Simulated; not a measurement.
**Formation energy and levels of the self-interstitial Na_i (8-fold void) in Na2WO4 (Fd-3m)**

Aim: at which Fermi levels does Na_i (8-fold void) in Na2WO4 (Fd-3m) change its charge? The model is a cell of 56 host atoms with 1 Na put in.

Method: place-levels on PBEsol runs: charge-transition levels and formation energies with image-charge correction and potential alignment at the atomic sites.

## Step 1: The structure

The cell holds 57 atoms: 17 Na, 8 W and 32 O. Cell: a = 9.109 Å, b = 9.109 Å, c = 9.109 Å, α = 90.0°, β = 90.0°, γ = 90.0°. It derives from Na2WO4 (space group Fd-3m). Nearest the centre at fractional (0.250, 0.250, 0.250): Na57 at 0.00 Å, Na1 at 1.97 Å, Na13 at 1.97 Å, Na5 at 1.97 Å, Na9 at 1.97 Å, O41 at 2.16 Å, O45 at 2.16 Å, O49 at 2.16 Å.

The host's dielectric constants go in as inputs: 2.87 for the electrons alone, 6.09 with the ions, from a response run on this crystal (DFPT, PBEsol) at that run's own cell.

The cell's shortest repeat is 9.1 Å.

## Step 2: What was run first

A transition level is the Fermi level at which two charge states cost the same, so each charge needs its own total energy, at its own relaxed structure.

Random displacements of about 0.05 Å break the site symmetry at the start, so that the relaxation can reach a distorted minimum if there is one. Forces are taken at one point at (¼, ¼, ¼). The cell holds 1 electron more than the neutral one, with a uniform background that keeps it neutral on the whole.

The sampling was tested on the host first: at the k-points planned (1x1x1 shifted 0.25 0.25 0.25) its energy lies 0.000 eV an atom from the dense-mesh value, under the bound of 0.02 eV set for this test; that bounds the host's error, not the defect's.

One state's input; the others differ in charge, spin, start and seed, and in occupations where the table says so.

Contents of qm1.relax_smeared/input.yaml:

```yaml
crystal:
  lattice:
    - [9.1091061, 0.0, 0.0]
    - [0.0, 9.1091061, 0.0]
    - [0.0, 0.0, 9.1091061]
  atoms:
    - { symbol: Na, position: [0.125, 0.375, 0.375] }
    - { symbol: Na, position: [0.125, 0.875, 0.875] }
    - { symbol: Na, position: [0.625, 0.375, 0.875] }
    - { symbol: Na, position: [0.625, 0.875, 0.375] }
    - { symbol: Na, position: [0.375, 0.125, 0.375] }
    - { symbol: Na, position: [0.375, 0.625, 0.875] }
    - { symbol: Na, position: [0.875, 0.125, 0.875] }
    - { symbol: Na, position: [0.875, 0.625, 0.375] }
    - { symbol: Na, position: [0.375, 0.375, 0.125] }
    - { symbol: Na, position: [0.375, 0.875, 0.625] }
    - { symbol: Na, position: [0.875, 0.375, 0.625] }
    - { symbol: Na, position: [0.875, 0.875, 0.125] }
    - { symbol: Na, position: [0.125, 0.125, 0.125] }
    - { symbol: Na, position: [0.125, 0.625, 0.625] }
    - { symbol: Na, position: [0.625, 0.125, 0.625] }
    - { symbol: Na, position: [0.625, 0.625, 0.125] }
    - { symbol: W, position: [0.25, 0.25, 0.75] }
    - { symbol: W, position: [0.25, 0.75, 0.25] }
    - { symbol: W, position: [0.75, 0.25, 0.25] }
    - { symbol: W, position: [0.75, 0.75, 0.75] }
    - { symbol: W, position: [0.0, 0.0, 0.5] }
    - { symbol: W, position: [0.0, 0.5, 0.0] }
    - { symbol: W, position: [0.5, 0.0, 0.0] }
    - { symbol: W, position: [0.5, 0.5, 0.5] }
    - { symbol: O, position: [0.36328797, 0.13671203, 0.63671203] }
    - { symbol: O, position: [0.36328797, 0.63671203, 0.13671203] }
    - { symbol: O, position: [0.86328797, 0.13671203, 0.13671203] }
    - { symbol: O, position: [0.86328797, 0.63671203, 0.63671203] }
    - { symbol: O, position: [0.13671203, 0.36328797, 0.63671203] }
    - { symbol: O, position: [0.13671203, 0.86328797, 0.13671203] }
    - { symbol: O, position: [0.63671203, 0.36328797, 0.13671203] }
    - { symbol: O, position: [0.63671203, 0.86328797, 0.63671203] }
    - { symbol: O, position: [0.13671203, 0.13671203, 0.86328797] }
    - { symbol: O, position: [0.13671203, 0.63671203, 0.36328797] }
    - { symbol: O, position: [0.63671203, 0.13671203, 0.36328797] }
    - { symbol: O, position: [0.63671203, 0.63671203, 0.86328797] }
    - { symbol: O, position: [0.36328797, 0.36328797, 0.86328797] }
    - { symbol: O, position: [0.36328797, 0.86328797, 0.36328797] }
    - { symbol: O, position: [0.86328797, 0.36328797, 0.36328797] }
    - { symbol: O, position: [0.86328797, 0.86328797, 0.86328797] }
    - { symbol: O, position: [0.38671203, 0.11328797, 0.11328797] }
    - { symbol: O, position: [0.38671203, 0.61328797, 0.61328797] }
    - { symbol: O, position: [0.88671203, 0.11328797, 0.61328797] }
    - { symbol: O, position: [0.88671203, 0.61328797, 0.11328797] }
    - { symbol: O, position: [0.11328797, 0.38671203, 0.11328797] }
    - { symbol: O, position: [0.11328797, 0.88671203, 0.61328797] }
    - { symbol: O, position: [0.61328797, 0.38671203, 0.61328797] }
    - { symbol: O, position: [0.61328797, 0.88671203, 0.11328797] }
    - { symbol: O, position: [0.11328797, 0.11328797, 0.38671203] }
    - { symbol: O, position: [0.11328797, 0.61328797, 0.88671203] }
    - { symbol: O, position: [0.61328797, 0.11328797, 0.88671203] }
    - { symbol: O, position: [0.61328797, 0.61328797, 0.38671203] }
    - { symbol: O, position: [0.38671203, 0.38671203, 0.38671203] }
    - { symbol: O, position: [0.38671203, 0.88671203, 0.88671203] }
    - { symbol: O, position: [0.88671203, 0.38671203, 0.88671203] }
    - { symbol: O, position: [0.88671203, 0.88671203, 0.38671203] }
  supercell: [1, 1, 1]
  defects: [{ interstitial: { symbol: Na, position: [0.25, 0.25, 0.25] } }]
total_charge: -1
basis:
  ecutwfc: 420
  xc_grid: 2
hamiltonian:
  xc: pbesol
kpoints:
  mp_grid: { grid: [1, 1, 1], shift: [0.25, 0.25, 0.25] }
scf:
  occupations: { method: fermi_dirac, width: 0.01 }
  max_iter: 60
output:
  forces: true
  charged_corrections: { epsilon: 2.87, static_epsilon: 6.09 }
relax:
  f_tol: 0.02
  max_steps: 80
  random_displacement: { amplitude: 0.05, seed: 763 }
checkpoint:
  write: "../qm1.relax_smeared.run"
  compress: false
  write_wavefunctions: true
  write_every: 100000
```

Command:

```sh
$ dft run input.yaml --threads 4 --pin off --max-ram 7536MiB --backend cpu --events-out ev --progress --plain --runs-dir out
```

The relaxed structure is kept and the sampling changed to a 2×2×2 shifted mesh.

The run of this state that the levels use, under PBEsol:

Contents of qm1.point/input.yaml:

```yaml
crystal:
  checkpoint: "../qm1.relax_smeared.run"
  host: checkpoint
total_charge: -1
basis:
  ecutwfc: 420
  xc_grid: 2
hamiltonian:
  xc: pbesol
kpoints:
  mp_grid: { grid: [2, 2, 2], shift: [0.5, 0.5, 0.5] }
scf:
  occupations: { method: fermi_dirac, width: 0.01 }
  max_iter: 60
output:
  forces: true
  eigenvalues: true
  charged_corrections:
    epsilon: 2.87
    static_epsilon: 6.09
    defect_position: [0.25, 0.25, 0.25]
  eigenstates: { localisation: true }
  populations: true
  band_densities: [{ bands: [v1, v1] }, { bands: [c1, c1] }]
  write_density: true
  write_potential: true
  volumetric_format: npy
  elf: true
checkpoint:
  read: "../qm1.relax_smeared.run"
  write: "../qm1.point.run"
  compress: false
  write_wavefunctions: false
  write_every: 100000
```

Relaxations under PBEsol at one point at (¼, ¼, ¼); times on 4 threads of Arm Neoverse V1, shared host:

```tsv
charge	moment (μB)	occupations	outcome	steps	largest displacement against the far atoms (Å)	time
−1	0	fixed	not converged	-	-	91 s
−1	0	fermi-dirac	converged	36	2.35	8.3 min
0	1	fixed	converged	9	0.40	5.7 min
+1	0	fixed	converged	5	0.38	1.8 min
−1	2	fixed	not converged	4	-	4.4 min
−1	2	fermi-dirac	converged	14	0.48	9.4 min
```

Single points under PBEsol at a 2×2×2 shifted mesh; times on 4 threads of Arm Neoverse V1, shared host:

```tsv
charge	moment (μB)	occupations	outcome	time
−1	0	fermi-dirac	converged	69 s
0	1	fermi-dirac	converged	2.8 min
+1	0	fermi-dirac	converged	59 s
−1	2	fermi-dirac	converged	3.2 min
```

Distances (Å) from Na57 to the nearest atoms after relaxation with PBEsol:

```tsv
charge	moment (μB)	1.	2.	3.	4.	5.	6.
−1	0	O 2.12	O 2.20	O 2.20	O 2.35	Na 2.61	Na 2.83
−1	2	O 2.12	O 2.14	O 2.14	O 2.15	Na 2.38	Na 2.39
0	1	O 2.13	O 2.13	O 2.13	O 2.14	Na 2.37	Na 2.37
+1	0	O 2.14	O 2.14	O 2.14	O 2.14	Na 2.35	Na 2.35
```

## Step 3: Levels against the band edges, PBEsol

A charged cell interacts with its images and the background, and its potential has another zero than the host's. place-levels removes the first by a point-charge model, screened by the static dielectric constant since the ions have relaxed around the charge, and the second by comparing potentials at atoms far from the defect.

The host is a run of the defect-free crystal in the same cutoffs, grids and k-points, so that basis and sampling errors cancel in part in the differences. Its band edges come from a run of the primitive cell that searches the zone for them. Chemical potentials are energies per atom of Na (bcc), run with the same functional and cutoff.

Contents of levels.point.yaml:

```yaml
host:
  run: host.point.run
  levels_from: { run: edges.point.run }
states: [qm1.point.run, q0_M1.point.run, qp1.point.run, qm1_M2.point.run]
geometry_from:
  qm1.point.run: qm1.relax_smeared.run
  q0_M1.point.run: q0_M1.relax.run
  qp1.point.run: qp1.relax.run
  qm1_M2.point.run: qm1_M2.relax_smeared.run
  host.point.run: host.relax.run
chemical_potentials:
  Na:
    energy: -1475.868162
    dataset: "<sha256 of the dataset>"
epsilon: 2.87
static_epsilon: 6.09
vertical:
  - { from: qm1.point.run, to: qm1.point_neutral.run }
  - { from: qp1.point.run, to: qp1.point_neutral.run }
  - { from: qm1_M2.point.run, to: qm1_M2.point_neutral.run }
```

Command:

```sh
$ dft place-levels levels.point.yaml -- --threads 4 --pin off --max-ram 7536MiB
```

Numbers of over 12 decimals in the logs are rounded to 6 here.

Log:

```text
[... repeated set-up lines and file paths are left out, and long positions are rounded to six places ...]
(+1/0) 4.920 eV above the valence edge, 0.059 eV under the conduction edge; not on the lower envelope
(0/-1) 4.182 eV above the valence edge, 0.797 eV under the conduction edge; not on the lower envelope
(+1/-1) 4.551 eV above the valence edge, 0.428 eV under the conduction edge: charges between them are lowest nowhere
formation energy of charge +1: -1.291 eV with the Fermi level at the valence edge
formation energy of charge 0: +3.629 eV with the Fermi level at the valence edge
formation energy of charge -1: +7.811 eV with the Fermi level at the valence edge
vertical -1 to 0: no energy, since no alignment is typed
  the change from vertical[0].from (qm1.point.run) to vertical[0].to (qm1.point_neutral.run): by its potential at epsilon 2.87 it stands at 0.265 0.265 0.688, with an rms radius of about 2.6 Å (1.6 1.6 1.4 Å across the planes of the cell's vectors); [...]
vertical +1 to 0: no energy, since no alignment is typed
  the change from vertical[1].from (qp1.point.run) to vertical[1].to (qp1.point_neutral.run): by its potential at epsilon 2.87 it stands at 0.252 0.249 0.248, with an rms radius of about 6.2 Å (3.6 3.6 3.6 Å across the planes of the cell's vectors); [...]
vertical -1 to 0: no energy, since no alignment is typed
  the change from vertical[2].from (qm1_M2.point.run) to vertical[2].to (qm1_M2.point_neutral.run): by its potential at epsilon 2.87 it stands at 0.068 0.058 0.258, with an rms radius of about 5.8 Å (3.5 3.4 3.0 Å across the planes of the cell's vectors); [...]
  edges by pbesol of host.levels_from (edges.point.run), its mesh sampled to repeats of 32.21 Å (the valence edge +0.048 eV and the conduction edge -0.282 eV from those of the host's own run), gap 4.979 eV; the host is sampled to repeats of 25.76 Å
  the defect's cells are sampled to repeats of 25.76 Å, like sampling
  charge +1: -125134.7339 eV with its correction of +0.485 eV, at epsilon 6.09, aligned at sites: +0.1172 eV, mean over 32 atomic sites at or beyond 4.55 Å from the defect at [0.2500, 0.2500, 0.2500], with +0.000000 for the charge's moments and without [...]
  charge 0: +0.000 eV for its dipole among its images, +0.000 omitted
  states[1] (q0_M1.point.run): levels filled in part (TS 0.005 eV): its energy is of no whole electron's
  charge -1: -125116.8964 eV with its correction of +0.457 eV, at epsilon 6.09, aligned at sites: +0.4006 eV, mean over 32 atomic sites at or beyond 4.55 Å from the defect at [0.2500, 0.2500, 0.2500], with +0.000000 for the charge's moments and without [...]
  charge -1: states[3] (qm1_M2.point.run) stands 1.027 eV higher, with a moment of 2.00 μB against 0.00
  states[3] (qm1_M2.point.run): levels filled in part (TS 0.011 eV): its energy is of no whole electron's
  of states[2] (qp1.point.run): it parts from the run at its places by a charge that spreads by about 3.6 Å along one vector (1.6 Å or more is wide), by its potential at epsilon 2.87, taken for that of held ions (one typed too small widens it), where the cell [...]
  of states[0] (qm1.point.run): how wide its charge is, is not read beside other atoms or cores, and a band state would take no correction. [...]
  of states[3] (qm1_M2.point.run): how wide its charge is, is not read beside other atoms or cores, and a band state would take no correction. [...]
  of vertical[0].to (qm1.point_neutral.run): its moments differ from the host's by 0.8 Bohr magnetons in all (their sizes sum to 0.8), and by over 0.25 at 1 of the sites, 1 far from the defect: check that it is in the host's magnetic order and in its lowest [...]
  of vertical[1].from (qp1.point.run): it parts from the run at its places by a charge that spreads by about 3.6 Å along one vector (1.6 Å or more is wide), by its potential at epsilon 2.87, taken for that of held ions (one typed too small widens it), where [...]
  vertical[1].to (qp1.point_neutral.run): levels filled in part (TS 0.017 eV): its energy is of no whole electron's
  vertical[2].from (qm1_M2.point.run): levels filled in part (TS 0.011 eV): its energy is of no whole electron's
  of vertical[2].from (qm1_M2.point.run): its moments differ from the host's by 1.9 Bohr magnetons in all (their sizes sum to 1.9), and by over 0.25 at 1 of the sites, 1 far from the defect: check that it is in the host's magnetic order and in its lowest [...]
  of vertical[2].to (qm1_M2.point_neutral.run): its moments differ from the host's by 0.8 Bohr magnetons in all (their sizes sum to 0.8), and by over 0.25 at 1 of the sites, 1 far from the defect: check that it is in the host's magnetic order and in its [...]
```

Run time: 0.54 s. Hardware: 4 threads of Arm Neoverse V1, shared host.

Levels between the charges placed, in eV above the valence top:

```tsv
	gap (eV)	(+1/0)	(0/−1)
PBEsol	4.98	4.92	4.18
```

Corrections by state:

```tsv
charge	moment (μB)	image terms and alignment (eV)	band filling (eV)	ε used	over the lowest of its charge, as the program ranks them, band filling apart (eV)
+1	0.0	0.485	-	6.09	0.000
0	1.0	0.000	-	-	0.000
−1	0.0	0.457	-	6.09	0.000
−1	2.0	-0.011	-	6.09	1.027
```

The charged structures listed were also run neutral, and place-levels reads from each pair, by the potential or the spins, how wide the charge is by which they differ; that can be the carrier of either run.

```tsv
charge	rms radius (Å)	spread where it is widest against the cell (Å)	wide from (Å)	reading
+1	6.2	3.56	1.58	wide
−1	2.6	1.57	1.58	narrow
```

The neutral runs of these pairs need not share the spin of the lowest neutral state, and very wide values only mean spread over the cell.

From the program's caveats on the states, each cut to its opening words:

- charge +1: it parts from the run at its places by a charge that spreads by about 3.6 Å along one vector (1.6 Å or more is wide), by its potential at epsilon 2.87, taken [...]
- charge −1, −1 (2 μB): how wide its charge is, is not read beside other atoms or cores, and a band state would take no correction
- charge −1: its alignment with the host at atomic sites is doubtful: the mean over the far sites moves by +0.2363 eV from their farther parts to their nearer, more than [...]
- charge −1: the far atoms show a dipole or second moment of the defect's charge, for which the correction takes or leaves out 0.489 eV: further moments aren't read, and [...]
- charge −1 (2 μB): its alignment with the host at atomic sites is doubtful: the mean over the far sites moves by +0.1472 eV from their farther parts to their nearer, more than [...]
- charge −1 (2 μB): its moments differ from the host's by 1.9 Bohr magnetons in all (their sizes sum to 1.9), and by over 0.25 at 1 of the sites, 1 far from the defect: check that [...]

Chemical potentials of the elements' reference phases, run alike. Formation energies (elemental references), with the Fermi level at the valence top and at the conduction bottom (gap 4.98 eV):

```tsv
charge	at valence top (eV)	at conduction bottom (eV)	correction included (eV)
+1	-1.29	3.69	0.49
0	3.63	3.63	0.00
−1	7.81	2.83	0.46
```

| Fermi level (eV) | lowest formation energy (eV) |
| --- | --- |
| 0.00 | -1.29 |
| 0.45 | -0.84 |
| 0.90 | -0.39 |
| 1.36 | 0.07 |
| 1.81 | 0.52 |
| 2.26 | 0.97 |
| 2.72 | 1.43 |
| 3.17 | 1.88 |
| 3.62 | 2.33 |
| 4.07 | 2.78 |
| 4.53 | 3.24 |
| 4.98 | 2.83 |

## Step 4: What came out

```
gap of the host                                                             : 4.98 eV (PBEsol)
level (plus 1/0)                                                            : 4.92 eV above the valence top, not a change between lowest states
level (0/minus 1)                                                           : 4.18 eV above the valence top, not a change between lowest states
level (plus 1/minus 1)                                                      : 4.55 eV above the valence top
lowest of the charges placed, just above the valence top (0.02 eV)          : +1
lowest of the charges placed, just below the conduction bottom (0.02 eV)    : −1
lowest formation energy at mid-gap of the charges run, elemental references : 1.20 eV
standing of these levels                                                    : doubtful, see below
```

What this shows: Of the charges placed (−1, 0 and +1), the lowest changes at 4.55 eV (+1/−1) above the valence top, in a gap of 4.98 eV. A neutral run at a charged structure lies 0.35 eV below the neutral state placed. Unless it holds a band carrier, charge 0 isn't at its lowest here, and with that energy the steps would read (+1/0) 4.57 eV and (0/−1) 4.53 eV, which can change which charges are lowest. (+1/−1) passes over charge 0, which lies 0.37 eV above the two there; a lower structure or spin state of it, if missed, would change that. Charges above +1 and below −1 were not placed, so these runs say nothing of levels that involve them. States placed: +1 at 0 μB; 0 at 1 μB; −1 at 0 μB and 2 μB. Other spin states or structures, where not listed, weren't placed. At charge −1 the atom put in ends up to 2.3 Å from its starting place, so the name tells the start alone and the levels can join different sites. The program doubts the alignment of potentials for at least one state, a sign that the cell is small. What this leaves open: PBEsol makes the gap too small and tends to spread out bound carriers; where a gas molecule sets a chemical potential or the host's formation energy, its binding is uncorrected; spin–orbit coupling, which can matter with heavy atoms, is left out.

[Logs are printed without paths, hosts, clocks, repeated set-up lines and the standing remarks that a program may print on its own settings, such as how far it seeks lower states.]

[Hosts, paths, dates, database ids (printed as entryN), source tags and the programs' standing remarks are cut or masked in the printed files.]

[Where a table of states has a column of steps, it counts the stored structures, which are thinned; the runs took as many ionic steps or more.]

[A defect's name tells the site on which it was built; relaxed atoms can leave that site.]

[For some hosts the program warned that the k-mesh of the response run may be too coarse for force constants and the static dielectric constant; such warnings are not shown here.]
